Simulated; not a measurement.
## LaAg, mode at q = (0, -0.5, -0.5) of 23.2i cm⁻¹, pattern of space group no. 51: energy from the parent against largest atomic shift, fitted and tested on a withheld row

System: LaAg, mode at q = (0, -0.5, -0.5) of 23.2i cm⁻¹, pattern of space group no. 51, 2 La and 2 Ag in the cell. Cell as run: a = 3.753, b = 5.307, c = 5.307 Å, angles 90.0, 90.0, 90.0°, 4 atoms. From the study “LaAg (Pm-3m): a soft mode frozen in”.

Method: DFT PBEsol, scalar-relativistic, plane waves, PAW; PAW set soft_1. Settings shared by all rows: cutoff 420 eV, Methfessel-Paxton occupations, smearing width 0.2 eV. Each path keeps the symmetry of its pattern, so a lower phase may lie along a pattern not tried. Spin-orbit coupling is left out, which can matter for the heavy elements here. A phonon run warned that its eigensolver left some bands unconverged in a pass.

Computed values, one withheld:

| largest atomic shift (Å) | energy from the parent (meV/atom) |
| --- | --- |
| 0 | 0.00 |
| 0.04 | -0.12 |
| 0.08 | -0.48 |
| 0.14 | ? |
| 0.22 | -2.49 |
| 0.32 | -1.01 |
| 0.45 | 14.19 |

**Question.** Fit the rows given and predict the energy from the parent at largest atomic shift = 0.14 Å.

**Law.** Measured from the parent, where it is zero, the energy is expanded in even powers of the amplitude, as for a mode whose two signs are alike. In symbols, E = c2 u² + c4 u⁴ + c6 u⁶, with energy from the parent in meV/atom.

**Fit.** Least squares on 5 rows gives c2 = -86.926, c4 = 728.346 and c6 = 231.968.

| largest atomic shift (Å) | computed | fit | computed − fit |
| --- | --- | --- | --- |
| 0.04 | -0.12 | -0.137 | 0.017 |
| 0.08 | -0.48 | -0.526 | 0.046 |
| 0.22 | -2.49 | -2.475 | -0.015 |
| 0.32 | -1.01 | -1.015 | 0.005 |
| 0.45 | 14.19 | 14.190 | 0.000 |

The quadratic term is negative, so the parent is unstable along this mode; the fit's minimum lies at u = 0.241 Å, 2.55 meV/atom down.

**Prediction.** At largest atomic shift = 0.14 Å the law predicts -1.422 meV/atom. The computed value is -1.35 meV/atom, 0.072 above the prediction. The row lies between fitted rows, so this is an interpolation. The miss is 3.1 times the rms residual of the fit, 0.023.

Wall times in the study that this comes from, which may hold more runs than are used here (PBEsol, LaAg, cutoff 420 eV), all on 4 threads of Arm Neoverse V2, shared host:

| run | atoms | k-mesh | q-mesh | runs | wall time |
| --- | --- | --- | --- | --- | --- |
| SCF | 2 | 6×6×6 | – | 1 | 0.63 s |
| cell relaxation | 2 | 12×12×12 | – | 2 | 3.5 to 5.6 s each |
| DFPT phonons | 2 | 12×12×12 | – | 1 | 18 s |
| DFPT phonons | 2 | 12×12×12 | 4×4×4 | 3 | 7.4 to 7.6 min each |
| SCF | 2 | 12×12×12 | – | 2 | 2.4 to 2.9 s each |
| SCF | 4 | 12×8×8 | – | 7 | 9.6 to 16 s each |

[Hosts, paths, dates, database ids (printed as entryN), source tags and the programs' standing remarks are cut or masked in the printed files.]
